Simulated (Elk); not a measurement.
**Optical spectrum of CuO (Tenorite), level by level**

Settings are changed, step by step, from a base run on CuO (Tenorite).

Calculated with Elk 11.2.3 (patched build); DFT, LDA, all-electron APW+lo, Dirac cores, scalar-relativistic bands, independent-particle optical response without local fields.

**1. The starting structure**

The structure is monoclinic, space group C2/c (No. 15). Conventional cell: a = 4.684 Å, b = 3.423 Å, c = 5.129 Å, α = 90.00°, β = 99.54°, γ = 90.00°. Nearest to Cu lie 4 O at 1.95 to 1.96 Å. O has 4 Cu at 1.95 to 1.96 Å nearest. Farther neighbours and most contacts between anions are not listed.

**2. Ground state**

The self-consistent density comes first; it also tells whether there is a gap, which decides the occupations and the need for a Drude term.

This step: DFT, LDA, all-electron APW+lo, Dirac cores, scalar-relativistic bands, ground state (Elk 11.2.3 (patched build)).

Input file elk.in:

```
tasks
  0
  120

xctype
  3

nempty
  8

lorbcnd
  .true.

rgkmax
  7.0

swidth
  0.0018375

maxscl
  100

epsengy
  1e-05

sppath
  './'

avec
  4.425455124955 -3.233888317072 0.000000000000
  4.425455124955 3.233888317072 0.000000000000
  -1.606319035072 0.000000000000 9.557987930110

atoms
  2
  'Cu.in'
  2
  0.500000000000 0.000000000000 0.500000000000   0.000 0.000 0.000
  0.000000000000 0.500000000000 0.000000000000   0.000 0.000 0.000
  'O.in'
  2
  0.418400000000 0.581600000000 0.750000000000   0.000 0.000 0.000
  0.581600000000 0.418400000000 0.250000000000   0.000 0.000 0.000

ngridk
  9 9 5
```

Launch:

```sh
$ OMP_NUM_THREADS=4 elk
```

Numbers of over 12 decimals in the logs are rounded to 6 here.

Output:

```text
┌─────────────────────────┐
│ Elk code version 11.2.3 │
└─────────────────────────┘

All units are atomic (Hartree, Bohr, etc.)

┌─────────────────────────────────────────────────┐
│ Ground-state run starting from atomic densities │
└─────────────────────────────────────────────────┘

Lattice vectors :
   4.425455125      -3.233888317       0.000000000
   4.425455125       3.233888317       0.000000000
  -1.606319035       0.000000000       9.557987930

Reciprocal lattice vectors :
  0.7098914270     -0.9714598482      0.1193046194
[...]
muffin-tins (core leakage)
  species : 1 (Cu)
[...]
species : 2 (O)
   atom 1                    :    6.950456561     ( -0.4150007685E-05)
   atom 2                    :    6.950456561     ( -0.4150007685E-05)
 total in muffin-tins        :    68.91030544
 total calculated charge     :    73.99728315
 total charge                :    74.00000000
 error                       :   0.2716846461E-02

┌──────────────────────────────┐
│ Self-consistent loop stopped │
└──────────────────────────────┘

Warning : core states of species 1 leak from the muffin-tin :   0.9795975809E-03

Wrote STATE.OUT
[key lines of the parts left out:]
total energy                :     -3454.5090528506
```

Run time: 58 s. Hardware: 4 threads of Arm Neoverse V1, shared host; peak memory 0.17 GiB.

This run has no spin polarisation, although Cu can carry a moment.

This step gave:

```
total energy           : -3455 Ha
Fermi energy           : 5.641 eV
DOS at the Fermi level : 2.181 states/eV/cell
```

There are states at the Fermi level within the smearing, so the occupations stay smeared and the carriers get a Drude term.

**3. Independent particles**

The spectrum is a sum over vertical transitions between filled and empty bands at the fixed density, so many empty bands are needed.

This step: DFT, LDA, all-electron APW+lo, Dirac cores, scalar-relativistic bands, independent-particle optical response without local fields (Elk 11.2.3 (patched build)).

elk.in: that of step 2 with these lines changed.

```diff
@@ -1,4 +1,11 @@
 tasks
-  0
-  120
+  121
+
+optcomp
+  1 1
+  2 2
+  3 3
+
+intraband
+  .true.
 
@@ -17,9 +24,7 @@
 swidth
-  0.0018375
+  0.0055124
 
-maxscl
-  100
-
-epsengy
-  1e-05
+wplot
+  400 100 0
+  0.0 0.58799
```

Launch:

```sh
$ OMP_NUM_THREADS=4 elk
```

Output:

```text
┌─────────────────────────────────┐
│ Elk code version 11.2.3 started │
└─────────────────────────────────┘

┌────────────────────┐
│ Current task : 121 │
└────────────────────┘
Info(checkmt): changed muffin-tin radius of species 1 (Cu) from   2.4000 to   2.0780
Info(checkmt): changed muffin-tin radius of species 2 (O) from   1.8000 to   1.5585

Info(findsymcrys): atomic basis shift (lattice) :
  0.5000000000       0.000000000      0.5000000000
See GEOMETRY.OUT for new atomic positions

Info(dielectric):
 dielectric tensor written to EPSILON_ij.OUT
 optical conductivity written to SIGMA_ij.OUT
 plasma frequency written to PLASMA_ij.OUT
 for components
  i = 1, j = 1
  i = 2, j = 2
  i = 3, j = 3

┌──────────────────┐
│ Elk code stopped │
└──────────────────┘
```

Wall time 3.3 s (4 threads); peak memory 0.04 GiB; 13 s of CPU time.

This step gave:

```
Drude plasma energy, first axis : 4.190 eV
```

The Im ε has structure finer than the step of the table below, so its rows give means over 0.5 eV, whole bins alone (the curve runs from 0.32 to 16.0 eV). Peaks (eV: height): E ∥ x 1.92: 7.60, 5.20: 4.80, 6.20: 5.44, 12.92: 2.59; E ∥ y 1.96: 6.50, 4.88: 5.64, 6.32: 6.54, 11.00: 3.19; E ∥ z 1.84: 15.2, 4.36: 4.50, 10.76: 4.07.

Sum at mesh points, not converged in k. The Im ε by photon energy; means over each step:

| photon energy (eV) | E ∥ x | E ∥ y | E ∥ z |
| --- | --- | --- | --- |
| 1.0 | 16.1 | 8.50 | 11.1 |
| 1.5 | 6.47 | 4.83 | 9.87 |
| 2.0 | 7.20 | 6.18 | 14.1 |
| 2.5 | 4.76 | 4.84 | 8.78 |
| 3.0 | 2.68 | 3.42 | 5.78 |
| 3.5 | 1.41 | 1.62 | 3.06 |
| 4.0 | 1.58 | 2.13 | 2.42 |
| 4.5 | 2.65 | 3.79 | 4.00 |
| 5.0 | 4.31 | 5.26 | 3.57 |
| 5.5 | 4.09 | 4.71 | 2.99 |
| 6.0 | 5.06 | 5.60 | 3.36 |
| 6.5 | 4.92 | 5.90 | 3.74 |
| 7.0 | 3.72 | 3.67 | 3.48 |
| 7.5 | 3.38 | 3.26 | 2.93 |
| 8.0 | 2.44 | 2.45 | 2.15 |
| 8.5 | 2.47 | 2.04 | 1.50 |
| 9.0 | 2.09 | 1.82 | 1.41 |
| 9.5 | 1.74 | 2.11 | 1.58 |
| 10.0 | 1.74 | 2.63 | 2.03 |
| 10.5 | 1.93 | 2.90 | 3.36 |
| 11.0 | 2.33 | 3.13 | 3.37 |
| 11.5 | 2.43 | 2.79 | 3.11 |
| 12.0 | 2.47 | 2.53 | 2.62 |
| 12.5 | 2.02 | 1.98 | 2.13 |
| 13.0 | 2.49 | 2.07 | 1.83 |
| 13.5 | 2.40 | 1.79 | 1.63 |
| 14.0 | 2.40 | 1.85 | 1.63 |
| 14.5 | 2.42 | 2.02 | 1.82 |
| 15.0 | 2.25 | 2.02 | 1.78 |
| 15.5 | 1.90 | 1.84 | 1.60 |

**4. Ground state with PBE**

The potential changes, so the ground state is converged anew from the last density.

This step: DFT, PBE, all-electron APW+lo, Dirac cores, scalar-relativistic bands, ground state (Elk 11.2.3 (patched build)).

elk.in: that of step 3 with these lines changed.

```diff
@@ -1,14 +1,7 @@
 tasks
-  121
-
-optcomp
-  1 1
-  2 2
-  3 3
-
-intraband
-  .true.
+  1
+  120
 
 xctype
-  3
+  20
 
@@ -24,7 +17,9 @@
 swidth
-  0.0055124
+  0.0018375
 
-wplot
-  400 100 0
-  0.0 0.58799
+maxscl
+  100
+
+epsengy
+  1e-05
```

Launch:

```sh
$ OMP_NUM_THREADS=4 elk
```

Output:

```text
1
 (states/Hartree/unit cell)

Estimated indirect band gap :   0.6596921905E-03
 from k-point 8 to k-point 102
Estimated direct band gap   :   0.1076067636E-01
 at k-point 5

Charges :
 core                        :    28.00000000
 valence                     :    46.00000000
 interstitial                :    5.088644138
 muffin-tins (core leakage)
  species : 1 (Cu)
   atom 1                    :    27.50450368     (  0.9830668832E-03)
   atom 2                    :    27.50450368     (  0.9830668832E-03)
  species : 2 (O)
[...]
muffin-tins (core leakage)
  species : 1 (Cu)
[...]
species : 2 (O)
   atom 1                    :    6.985077119     ( -0.8520353267E-07)
   atom 2                    :    6.985077119     ( -0.8520353267E-07)
 total in muffin-tins        :    68.95606704
 total calculated charge     :    73.99734011
 total charge                :    74.00000000
 error                       :   0.2659885677E-02

┌──────────────────────────────┐
│ Self-consistent loop stopped │
└──────────────────────────────┘

Warning : core states of species 1 leak from the muffin-tin :   0.9388794778E-03

Wrote STATE.OUT
[key lines of the parts left out:]
total energy                :     -3460.4972966020
```

Wall time 65 s (4 threads); peak memory 0.18 GiB.

This step gave:

```
total energy           : -3460 Ha
Fermi energy           : 6.078 eV
DOS at the Fermi level : 2.179 states/eV/cell
```

**5. Functional PBE**

Another local or semilocal functional on the same cell shows how much of the result is the choice of functional.

This step: DFT, PBE, all-electron APW+lo, Dirac cores, scalar-relativistic bands, independent-particle optical response without local fields (Elk 11.2.3 (patched build)).

elk.in: that of step 4 with these lines changed.

```diff
@@ -1,4 +1,11 @@
 tasks
-  1
-  120
+  121
+
+optcomp
+  1 1
+  2 2
+  3 3
+
+intraband
+  .true.
 
@@ -17,9 +24,7 @@
 swidth
-  0.0018375
+  0.0055124
 
-maxscl
-  100
-
-epsengy
-  1e-05
+wplot
+  400 100 0
+  0.0 0.58799
```

Launch:

```sh
$ OMP_NUM_THREADS=4 elk
```

Output:

```text
┌─────────────────────────────────┐
│ Elk code version 11.2.3 started │
└─────────────────────────────────┘

Info(readinput): the functional depends on the density's gradient
 muffin-tin radial points multiplied by    2.00000
 (not where nrmtscf is given)

┌────────────────────┐
│ Current task : 121 │
└────────────────────┘
Info(checkmt): changed muffin-tin radius of species 1 (Cu) from   2.4000 to   2.0780
Info(checkmt): changed muffin-tin radius of species 2 (O) from   1.8000 to   1.5585

Info(findsymcrys): atomic basis shift (lattice) :
  0.5000000000       0.000000000      0.5000000000
See GEOMETRY.OUT for new atomic positions

Info(dielectric):
 dielectric tensor written to EPSILON_ij.OUT
 optical conductivity written to SIGMA_ij.OUT
 plasma frequency written to PLASMA_ij.OUT
 for components
  i = 1, j = 1
  i = 2, j = 2
  i = 3, j = 3

┌──────────────────┐
│ Elk code stopped │
└──────────────────┘
```

Run time: 3.4 s. Hardware: 4 threads; peak memory 0.04 GiB; 13 s of CPU time.

Numbers from this step:

```
Drude plasma energy, first axis : 4.180 eV
```

The Im ε, E ∥ x has structure finer than the step of the table below, so its rows give means over 0.5 eV, whole bins alone (the curve runs from 0.32 to 16.0 eV). Peaks (eV: height): base run 1.92: 7.60, 5.20: 4.80, 6.20: 5.44, 12.92: 2.59; functional PBE 1.96: 7.26, 6.32: 5.13, 13.00: 2.52.

The runs together, line E ∥ x. The Im ε, E ∥ x by photon energy; means over each step:

| photon energy (eV) | base run | functional PBE |
| --- | --- | --- |
| 1.0 | 16.1 | 15.7 |
| 1.5 | 6.47 | 6.06 |
| 2.0 | 7.20 | 6.88 |
| 2.5 | 4.76 | 4.68 |
| 3.0 | 2.68 | 2.64 |
| 3.5 | 1.41 | 1.38 |
| 4.0 | 1.58 | 1.53 |
| 4.5 | 2.65 | 2.49 |
| 5.0 | 4.31 | 4.03 |
| 5.5 | 4.09 | 4.10 |
| 6.0 | 5.06 | 4.70 |
| 6.5 | 4.92 | 4.85 |
| 7.0 | 3.72 | 3.81 |
| 7.5 | 3.38 | 3.36 |
| 8.0 | 2.44 | 2.47 |
| 8.5 | 2.47 | 2.40 |
| 9.0 | 2.09 | 2.09 |
| 9.5 | 1.74 | 1.77 |
| 10.0 | 1.74 | 1.64 |
| 10.5 | 1.93 | 1.83 |
| 11.0 | 2.33 | 2.20 |
| 11.5 | 2.43 | 2.40 |
| 12.0 | 2.47 | 2.42 |
| 12.5 | 2.02 | 2.00 |
| 13.0 | 2.49 | 2.36 |
| 13.5 | 2.40 | 2.33 |
| 14.0 | 2.40 | 2.34 |
| 14.5 | 2.42 | 2.37 |
| 15.0 | 2.25 | 2.35 |
| 15.5 | 1.90 | 1.89 |

The Drude plasma energy along the first axis goes from 4.19 to 4.18 eV, at about the same cost with the bands' step included (this step alone took 3.4 s, against 3.3 s).

**6. Ground state with TB-mBJ**

This step: DFT, mBJ, all-electron APW+lo, Dirac cores, scalar-relativistic bands, ground state (Elk 11.2.3 (patched build)).

elk.in: that of step 5 with these lines changed.

```diff
@@ -1,14 +1,10 @@
 tasks
-  121
-
-optcomp
-  1 1
-  2 2
-  3 3
-
-intraband
-  .true.
+  1
+  120
 
 xctype
-  20
+  100 208 12
+
+metagga
+  .true.
 
@@ -24,7 +20,9 @@
 swidth
-  0.0055124
+  0.0018375
 
-wplot
-  400 100 0
-  0.0 0.58799
+maxscl
+  100
+
+epsengy
+  1e-05
```

Launch:

```sh
$ OMP_NUM_THREADS=4 elk
```

Output:

```text
   :   0.1060733711E-01
 at k-point 5

Charges :
 core                        :    28.00000000
 valence                     :    46.00000000
 interstitial                :    5.038731450
 muffin-tins (core leakage)
  species : 1 (Cu)
   atom 1                    :    27.49339829     (  0.9373513413E-03)
   atom 2                    :    27.49339829     (  0.9373513413E-03)
  species : 2 (O)
   atom 1                    :    6.987235981     (  0.1532430094E-06)
[...]
total in muffin-tins        :    68.96126855
[...]
muffin-tins (core leakage)
  species : 1 (Cu)
[...]
species : 2 (O)
   atom 1                    :    7.193567522     (  0.1267115137E-06)
   atom 2                    :    7.193567522     (  0.1267115137E-06)
 total in muffin-tins        :    69.26177490
 total calculated charge     :    73.99751538
 total charge                :    74.00000000
 error                       :   0.2484624759E-02

Tran-Blaha '09 constant c :    1.405575041

┌──────────────────────────────┐
│ Self-consistent loop stopped │
└──────────────────────────────┘

Warning : core states of species 1 leak from the muffin-tin :   0.7767757416E-03

Wrote STATE.OUT
[key lines of the parts left out:]
total energy                :     -3307.2891123669
```

It took 11 min on 4 threads; peak memory 0.36 GiB; 40 min of CPU time.

Read-outs, printed or worked out from the files:

| Quantity | Value |
| --- | --- |
| Fermi energy | 8.280 eV |
| DOS at the Fermi level | 2.403 states/eV/cell |

**7. Functional TB-mBJ**

The TB-mBJ potential is a meta-GGA potential fitted to gaps; it has no energy functional, so it serves for bands and spectra only.

This step: DFT, mBJ, all-electron APW+lo, Dirac cores, scalar-relativistic bands, independent-particle optical response without local fields (Elk 11.2.3 (patched build)).

elk.in: that of step 6 with these lines changed.

```diff
@@ -1,4 +1,11 @@
 tasks
-  1
-  120
+  121
+
+optcomp
+  1 1
+  2 2
+  3 3
+
+intraband
+  .true.
 
@@ -20,9 +27,7 @@
 swidth
-  0.0018375
+  0.0055124
 
-maxscl
-  100
-
-epsengy
-  1e-05
+wplot
+  400 100 0
+  0.0 0.58799
```

Launch:

```sh
$ OMP_NUM_THREADS=4 elk
```

Output:

```text
┌─────────────────────────────────┐
│ Elk code version 11.2.3 started │
└─────────────────────────────────┘

Info(readinput): parameters set by metagga option
 lmaxi : 2
 gmaxvr :    16.00000000
 nrmtscf :    3.000000000
 msmgmt : 4
 epspot :    1000000.000
 epsengy :   0.1000000000E-05
 rminall :   0.1000000000E-04

┌────────────────────┐
│ Current task : 121 │
└────────────────────┘
Info(checkmt): changed muffin-tin radius of species 1 (Cu) from   2.4000 to   2.0780
Info(checkmt): changed muffin-tin radius of species 2 (O) from   1.8000 to   1.5585

Info(findsymcrys): atomic basis shift (lattice) :
  0.5000000000       0.000000000      0.5000000000
See GEOMETRY.OUT for new atomic positions

Info(dielectric):
 dielectric tensor written to EPSILON_ij.OUT
 optical conductivity written to SIGMA_ij.OUT
 plasma frequency written to PLASMA_ij.OUT
 for components
  i = 1, j = 1
  i = 2, j = 2
  i = 3, j = 3

┌──────────────────┐
│ Elk code stopped │
└──────────────────┘
```

It took 3.6 s on 4 threads; peak memory 0.05 GiB; 14 s of CPU time.

Read-outs, printed or worked out from the files:

```
centre of weight of the strongest loss peak in the window : 3.546 eV
Drude plasma energy, first axis                           : 4.125 eV
```

TB-mBJ gaps from this build of Elk lie 0.1 to 0.25 eV off published all-electron values in test cases.

The Im ε, E ∥ x has structure finer than the step of the table below, so its rows give means over 0.5 eV, whole bins alone (the curve runs from 0.32 to 16.0 eV). Peaks (eV: height): base run 1.92: 7.60, 5.20: 4.80, 6.20: 5.44, 12.92: 2.59; functional TB-mBJ 2.28: 3.88, 6.28: 2.72, 8.04: 2.89, 13.60: 2.04, 14.84: 2.22.

The runs together, line E ∥ x. Im ε, E ∥ x against photon energy; means over each step:

| photon energy (eV) | base run | functional TB-mBJ |
| --- | --- | --- |
| 1.0 | 16.1 | 11.8 |
| 1.5 | 6.47 | 3.21 |
| 2.0 | 7.20 | 3.23 |
| 2.5 | 4.76 | 3.20 |
| 3.0 | 2.68 | 2.34 |
| 3.5 | 1.41 | 1.34 |
| 4.0 | 1.58 | 0.827 |
| 4.5 | 2.65 | 1.23 |
| 5.0 | 4.31 | 1.75 |
| 5.5 | 4.09 | 1.94 |
| 6.0 | 5.06 | 2.17 |
| 6.5 | 4.92 | 2.66 |
| 7.0 | 3.72 | 2.28 |
| 7.5 | 3.38 | 2.37 |
| 8.0 | 2.44 | 2.82 |
| 8.5 | 2.47 | 2.59 |
| 9.0 | 2.09 | 2.03 |
| 9.5 | 1.74 | 1.83 |
| 10.0 | 1.74 | 1.88 |
| 10.5 | 1.93 | 1.61 |
| 11.0 | 2.33 | 1.36 |
| 11.5 | 2.43 | 1.22 |
| 12.0 | 2.47 | 1.31 |
| 12.5 | 2.02 | 1.68 |
| 13.0 | 2.49 | 1.84 |
| 13.5 | 2.40 | 1.95 |
| 14.0 | 2.40 | 1.68 |
| 14.5 | 2.42 | 1.89 |
| 15.0 | 2.25 | 2.05 |
| 15.5 | 1.90 | 1.92 |

The Drude plasma energy along the first axis goes from 4.19 to 4.12 eV, at 10 times the base run's time with the bands' step included (this step alone took 3.6 s, against 3.3 s).

**8. Runs side by side**

Times include the step that made the bands; memory is that of the last step alone.

Times are for 4 threads of Arm Neoverse V1, shared host. Results by setting:

| no. | run | Drude plasma energy, first axis (eV) | time | memory (GiB) |
| --- | --- | --- | --- | --- |
| 1 | independent particles | 4.190 | 61 s | 0.04 |
| 2 | functional PBE | 4.180 | 68 s | 0.04 |
| 3 | functional TB-mBJ | 4.125 | 11 min | 0.05 |

**9. What came out**

- Drude plasma energy, first axis: 4.19 eV

In words: The Drude plasma energy along the first axis moves most in “functional TB-mBJ” (-2 %). It changes by under 1 % in “functional PBE”. Along x the bare Drude plasma energy is 4.2 eV; Re ε first rises through zero at 3.27 eV. Across the runs of step 8 the Drude plasma energy, first axis runs from 4.125 eV (functional TB-mBJ) to 4.190 eV (independent particles), while the wall time spans a factor of 10. The carriers' damping of 0.15 eV is typed, not computed; at 0.8 eV the carriers give 19 % of Im ε along the first axis; the rest comes from the sum over bands, which at low energy also holds close bands and the noise of the mesh. The run has no spin polarisation; magnetic order or correlation, untested here, could change the spectrum. In the base run the sum runs over mesh points 0.25 Å⁻¹ apart with no interpolation, so peaks are partly noise of the mesh, and the Drude plasma energy, a sum over the Fermi surface, isn't converged.

[Machine, clock and banner lines and Python warnings are left out of the logs.]

[Logs are printed without paths, hosts, clocks, repeated set-up lines and the standing remarks that a program may print on its own settings, such as how far it seeks lower states.]

[Hosts, paths, dates, database ids (printed as entryN), source tags and the programs' standing remarks are cut or masked in the printed files.]
